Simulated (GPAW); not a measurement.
# How BeTe absorbs and reflects light

Aim: the dielectric function of BeTe, and the optical constants that follow from it. The cell comes from an older database entry, whose edges can differ from later determinations, mostly by under a per cent.

Main program and level: GPAW 26.7.0; DFT, RPBE, plane-wave PAW (GPAW data sets), scalar-relativistic, RPA, optical limit.

The database entry behind the starting cell differs from later determinations by our own check (an axis about 1.5 % short against later determinations), so it need not match the best structure at ambient conditions.

### 1. Set-up

It takes space group F-43m (No. 216, cubic). Conventional cell: a = 5.540 Å, b = 5.540 Å, c = 5.540 Å, α = 90.00°, β = 90.00°, γ = 90.00°. Nearest to Te lie 4 Be at 2.40 Å. Nearest to Be lie 4 Te at 2.40 Å. Farther neighbours and most contacts between anions are not listed.

Coordinates:

```cif
data_structure
_symmetry_space_group_name_H-M 'F-43m'
_symmetry_Int_Tables_number 216
_cell_length_a 5.5400
_cell_length_b 5.5400
_cell_length_c 5.5400
_cell_angle_alpha 90.000
_cell_angle_beta 90.000
_cell_angle_gamma 90.000
_cell_volume 170.03
loop_
_atom_site_label
_atom_site_type_symbol
_atom_site_symmetry_multiplicity
_atom_site_Wyckoff_symbol
_atom_site_fract_x
_atom_site_fract_y
_atom_site_fract_z
_atom_site_occupancy
Te1 Te 4 c 0.25000 0.25000 0.25000 1
Be1 Be 4 a 0.00000 0.00000 0.00000 1
```

### 2. Ground state

The self-consistent density comes first; it also tells whether there is a gap, which decides the occupations and the need for a Drude term.

This step: DFT, RPBE, plane-wave PAW (GPAW data sets), scalar-relativistic, ground state (GPAW 26.7.0).

The input, gs.py:

```python
from ase import Atoms
from ase.dft.bandgap import bandgap
from gpaw import GPAW, PW, FermiDirac

atoms = Atoms(['Te', 'Be'],
              cell=[[0.000000000000, 2.770000000000, 2.770000000000],
                    [2.770000000000, 0.000000000000, 2.770000000000],
                    [2.770000000000, 2.770000000000, 0.000000000000]],
              scaled_positions=[[0.750000000000, 0.750000000000, 0.750000000000],
                                [0.000000000000, 0.000000000000, 0.000000000000]],
              pbc=[True, True, True])
atoms.calc = GPAW(mode=PW(400), xc='RPBE', kpts={'size': (7, 7, 7), 'gamma': True},
                  occupations=FermiDirac(0.05), maxiter=150, txt='gs.txt')
print('energy (eV)', atoms.get_potential_energy())
print('Fermi level (eV)', atoms.calc.get_fermi_level())
print('valence electrons', atoms.calc.get_number_of_electrons())
print('gap (eV)', bandgap(atoms.calc, output=None)[0])
print('direct gap (eV)', bandgap(atoms.calc, direct=True, output=None)[0])
atoms.calc.write('gs.gpw')
```

Run with:

```bash
OMP_NUM_THREADS=1 python gs.py
```

Numbers of over 12 decimals in the logs are rounded to 6 here.

Log:

```text
__  _  _
 | _ |_)|_||  |
 |__||  | ||/\| - 26.7.0

Versions:
  Python: 3.12.14
  ASE:    3.29.0
  Numpy:  2.5.5
  Scipy:  1.18.1
  Libxc:  7.0.0

Input parameters:
  mode=PW(ecut=400.0),
  kpts=MonkhorstPack(size=(7, 7, 7), gamma=True),
  maxiter=150,
  occupations=Occupations(name='fermi-dirac', width=0.05, fixmagmom=False),
  xc=XC(name='RPBE')

Diagonalizing LCAO Hamiltonian
Converting LCAO to pw mode

                    Te

       Be

Atoms  # Å, Bohr magnetons
|   | symbol |        x |        y |        z |    initial magnetic moments |
| 0 |     Te | 4.155000 | 4.155000 | 4.155000 | ( 0.0000,  0.0000,  0.0000) |
| 1 |     Be | 0.000000 | 0.000000 | 0.000000 | ( 0.0000,  0.0000,  0.0000) |

Unit cell  # Å
| periodic |        x |        y |        z |  lengths |    angles |
|      yes | 0.000000 | 2.770000 | 2.770000 | 3.917372 | 60.000000 |
|      yes | 2.770000 | 0.000000 | 2.770000 | 3.917372 | 60.000000 |
|      yes | 2.770000 | 2.770000 | 0.000000 | 3.917372 | 60.000000 |

Number of symmetries: 24
Symmetry operations  # r_c * U_cc + t_c -> r_c
|    | kind |            matrix            |
|  0 |  E   |  1, 0, 0,  0, 1, 0,  0, 0, 1 |
|  1 |  σ   |  1, 0, 0,  0, 0, 1,  0, 1, 0 |
|  2 |  σ   |  1, 0,-1,  0, 1,-1,  0, 0,-1 |
|  3 |  C3  |  1, 0,-1,  0, 0,-1,  0, 1,-1 |
|  4 |  C3  |  1,-1, 0,  0,-1, 1,  0,-1, 0 |
|  5 |  σ   |  1,-1, 0,  0,-1, 0,  0,-1, 1 |
|  6 |  σ   |  0, 1, 0,  1, 0, 0,  0, 0, 1 |
|  7 |  C3  |  0, 1, 0,  0, 0, 1,  1, 0, 0 |
|  8 |  C2  |  0, 1,-1,  1, 0,-1,  0, 0,-1 |
|  9 |  S4  |  0, 1,-1,  0, 0,-1,  1, 0,-1 |
| 10 |  C3  |  0, 0, 1,  1, 0, 0,  0, 1, 0 |
| 11 |  σ   |  0, 0, 1,  0, 1, 0,  1, 0, 0 |
| 12 |  S4  |  0, 0,-1,  1, 0,-1,  0, 1,-1 |
| 13 |  C3  |  0, 0,-1,  0, 1,-1,  1, 0,-1 |
| 14 |  S4  |  0,-1, 1,  1,-1, 0,  0,-1, 0 |
| 15 |  C2  |  0,-1, 1,  0,-1, 0,  1,-1, 0 |
| 16 |  C3  |  0,-1, 0,  1,-1, 0,  0,-1, 1 |
| 17 |  S4  |  0,-1, 0,  0,-1, 1,  1,-1, 0 |
| 18 |  S4  | -1, 1, 0, -1, 0, 1, -1, 0, 0 |
| 19 |  C3  | -1, 1, 0, -1, 0, 0, -1, 0, 1 |
| 20 |  C3  | -1, 0, 1, -1, 1, 0, -1, 0, 0 |
| 21 |  S4  | -1, 0, 1, -1, 0, 0, -1, 1, 0 |
| 22 |  σ   | -1, 0, 0, -1, 1, 0, -1, 0, 1 |
| 23 |  C2  | -1, 0, 0, -1, 0, 1, -1, 1, 0 |

BZ-sampling:
  Number of BZ points: 343
  Number of IBZ points: 20

  Monkhorst-Pack size: [7, 7, 7]
  Monkhorst-Pack shift: [0, 0, 0]

K-points  # in reciprocal-cell coordinates
|     |                                coordinates |     weight |
|   0 | (  0.00000000,   0.00000000,   0.00000000) | 0.00291545 |
|   1 | (  0.14285714,   0.14285714,   0.00000000) | 0.01749271 |
|   2 | (  0.14285714,   0.14285714,   0.14285714) | 0.02332362 |
|   3 | (  0.28571429,   0.14285714,   0.14285714) | 0.03498542 |
|   4 | (  0.28571429,   0.28571429,   0.00000000) | 0.01749271 |
|   5 | (  0.28571429,   0.28571429,   0.14285714) | 0.06997085 |
|   6 | (  0.28571429,   0.28571429,   0.28571429) | 0.02332362 |
|   7 | (  0.42857143,  -0.28571429,  -0.28571429) | 0.03498542 |
|   8 | (  0.42857143,   0.28571429,  -0.42857143) | 0.13994169 |
|   9 | (  0.42857143,   0.28571429,  -0.28571429) | 0.06997085 |
| ... |                                            |            |
|  19 | (  0.42857143,   0.42857143,   0.42857143) | 0.02332362 |

Plane wave coefficients: 785
Cutoff: 400.0 eV

Spin-components: 1 (collinear spins)
Bands:           8
Projectors:      8
Spin-degeneracy: 2
Datatype:        complex128

Parallelization:
  kpt:    1
  domain: 1
  band:   1

Density:
  Valence electrons: 8.0
  Components: 1
  Grid points: [20 20 20]
  Charge: 0.0  # |e|

Potential:
  Grid points: [20 20 20]

species:
  Te:
    name:    Tellurium
    id:
    Z:       52.0
    valence: 6
    core:    46
    charge:  0.0  # [|e|]
    compensation charges:
      type: gauss
      rc: 0.36  # [Å]
      lmax: 2
    cutoffs:
      filter: 2.09  # [Å]
      core: 3.17  # [Å]
    projectors
    | kind |    occ | energy [eV] | rcut [Å] |
    |   5s |  2.000 |     -15.026 |    1.180 |
    |   5p |  4.000 |      -5.917 |    1.196 |
    |    s |        |      12.185 |    1.180 |
    |    p |        |      21.294 |    1.196 |
    |    d |        |       0.000 |    1.238 |

    Using partial waves for Te as LCAO basis

  Be:
    name:    Beryllium
    id:
    Z:       4.0
    valence: 2
    core:    2
    charge:  0.0  # [|e|]
    compensation charges:
      type: gauss
      rc: 0.25  # [Å]
      lmax: 2
    cutoffs:
      filter: 1.42  # [Å]
      core: 1.77  # [Å]
    projectors
    | kind |    occ | energy [eV] | rcut [Å] |
    |   2s |  2.000 |      -5.629 |    0.794 |
    |   2p |  0.000 |      -2.014 |    0.794 |
    |    s |        |      21.582 |    0.794 |

    Using partial waves for Be as LCAO basis

Reference energy: -185199.285275  # eV

eigensolver:
  PPCG
  Converge bands: occupied
  niter=2

density mixing:
  MSR1-Mixer
  Pratt-step length: 0.05
  Maximum mixing coefficient: 0.75
  Old densities: 10
  SVD Regularization: 0.005
  Good broyden scale: 1.0
  Trust region scale: 1.0
  Backstep threshold: 4.0
  History deletion threshold: 6.0
  Fourier metric: weight=20.0, sigma=0.015

occupation numbers:
  Fermi-Dirac:
    width: 0.0500  # eV

poisson solver:
  ecut: 3200.0  # eV

xc functional:
  name: RPBE with 2 nearest neighbor stencil

convergence criteria:
- Maximum [total energy] change in last 3 cyles: 0.0005 eV / valence electron
- Maximum integral of absolute [dens]ity change: 0.0001 electrons / valence electron
- Maximum integral of absolute [eigenst]ate change: 4e-08 eV^2 / valence electron
maximum number of iterations: 150

SCF iterations
|iter     |      energy | eigst |  dens |
|iter:   1||   -7.063412 | -0.23 |       |
|iter:   2||   -7.045257 | -2.26 | -0.91 |
|iter:   3||   -6.935351 | -2.04 | -0.95 |
|iter:   4||   -6.938893 | -3.00 | -1.52 |
|iter:   5||   -6.939961 | -4.02 | -2.01 |
|iter:   6||   -6.940015c| -5.14 | -2.66 |
|iter:   7||   -6.940016c| -6.47 | -3.63 |
|iter:   8||   -6.940017c| -7.35 | -4.05c|
|iter:   9||   -6.940017c| -8.12c| -4.97c|

Converged in 9 steps
SCF loop duration: 1.794 s (0.199 s/step)
Energy contributions relative to reference atoms: (reference = -185199.285275)

Energy contributions:
  Kinetic:          19.170552
  Coulomb:         -17.075258
  Zero:              0.116529
  External:          0.000000
  Xc:               -9.151840
  Entropy:          -0.000000
  Spinorbit:         0.000000
  ----------------------------
  Free energy:      -6.940017
  Extrapolated:     -6.940017

dipole moment: (-0.404984, -0.404984, -0.404984)  # |e|*Ang

Fermi level: 6.609
Eigenvalues  # (at kpt = [0.000, 0.000, 0.000])
| band index |      eig [eV] | occ [0-2] |
|          0 |        -6.943 |     2.000 |
|          1 |         5.657 |     2.000 |
|          2 |         5.657 |     2.000 |
|          3 |         5.657 |     2.000 |
|          4 |         9.263 |     0.000 |
|          5 |         9.263 |     0.000 |
|          6 |         9.263 |     0.000 |
|          7 |         9.952 |     0.000 |

Gap: 1.995 eV
Transition (v -> c):
  (s=0, k=0, n=3, [0.00, 0.00, 0.00]) -> (s=0, k=16, n=4, [0.43, 0.43, 0.00])
Direct/indirect transitions are different
Direct gap: 3.606 eV
Transition at: (s=0, k=0, n=3, [0.00, 0.00, 0.00])

--- standard output ---
energy (eV) -6.940017
Fermi level (eV) 6.608706
valence electrons 8.0
gap (eV) 1.995172
direct gap (eV) 3.606394
```

Wall time 2.8 s (1 thread of Arm Neoverse V2, shared host); peak memory 0.12 GiB.

This step gave:

```
energy                 : -6.940 eV
Fermi energy           : 6.609 eV
gap on the k-mesh      : 1.995 eV
direct gap on the mesh : 3.606 eV
electrons              : 8
```

There is a gap, 2.00 eV on this mesh (points off the mesh can give less), so no carriers' term is needed.

### 3. Bands for the response

At the fixed density, many empty bands are solved on the mesh of the response, since the spectrum sums over them.

This step: DFT, RPBE, plane-wave PAW (GPAW data sets), scalar-relativistic, bands at fixed density (GPAW 26.7.0).

The input, nscf.py:

```python
from ase.dft.bandgap import bandgap
from gpaw import GPAW, FermiDirac

calc = GPAW('gs.gpw').fixed_density(kpts={'size': (16, 16, 16), 'gamma': True}, nbands=33, convergence={'bands': 27},
                                    occupations=FermiDirac(0.001), txt='nscf.txt')
print('gap (eV)', bandgap(calc, output=None)[0])
print('direct gap (eV)', bandgap(calc, direct=True, output=None)[0])
print('top band over the Fermi level (eV)', min(calc.get_eigenvalues(kpt=k)[26] for k in range(len(calc.get_ibz_k_points()))) - calc.get_fermi_level())
calc.write('full.gpw', mode='all')
```

Run with:

```bash
OMP_NUM_THREADS=1 python nscf.py
```

Log:

```text
Diagonalizing LCAO Hamiltonian
Converting LCAO to pw mode
convergence criteria:
- Maximum integral of absolute [eigenst]ate change: 4e-08 eV^2 / valence electron
maximum number of iterations: 150

SCF iterations
|iter     |      energy | eigst |  dens |
|iter:   1||             | +3.48 |       |
|iter:   2||             | +1.96 |       |
|iter:   3||             | +0.02 |       |
|iter:   4||             | -1.27 |       |
|iter:   5||             | -2.60 |       |
|iter:   6||             | -3.66 |       |
|iter:   7||             | -4.92 |       |
|iter:   8||             | -5.96 |       |
|iter:   9||             | -6.96 |       |
|iter:  10||             | -7.49c|       |
SCF steps: 10
  __  _  _
 | _ |_)|_||  |
 |__||  | ||/\| - 26.7.0

Versions:
  Python: 3.12.14
  ASE:    3.29.0
  Numpy:  2.5.5
  Scipy:  1.18.1
  Libxc:  7.0.0

Input parameters:
  mode=PW(ecut=400.0),
  convergence={'bands': 27},
  gpts=array([20, 20, 20]),
  kpts=MonkhorstPack(size=(16, 16, 16), gamma=True),
  maxiter=150,
  nbands=33,
  occupations=Occupations(name='fermi-dirac', width=0.001, fixmagmom=False),
  parallel={},
  xc=XC(name='RPBE')

--- standard output ---
gap (eV) 1.939781
direct gap (eV) 3.606394
top band over the Fermi level (eV) 27.471599
```

Run time: 51 s. Hardware: 1 thread; peak memory 0.21 GiB.

Numbers from this step:

- gap on the k-mesh: 1.940 eV

(Continued in part 2 of 2.)

[Machine, clock and banner lines and Python warnings are left out of the logs.]

[Logs are printed without paths, hosts, clocks, repeated set-up lines and the standing remarks that a program may print on its own settings, such as how far it seeks lower states.]

[Hosts, paths, dates, database ids (printed as entryN), source tags and the programs' standing remarks are cut or masked in the printed files.]
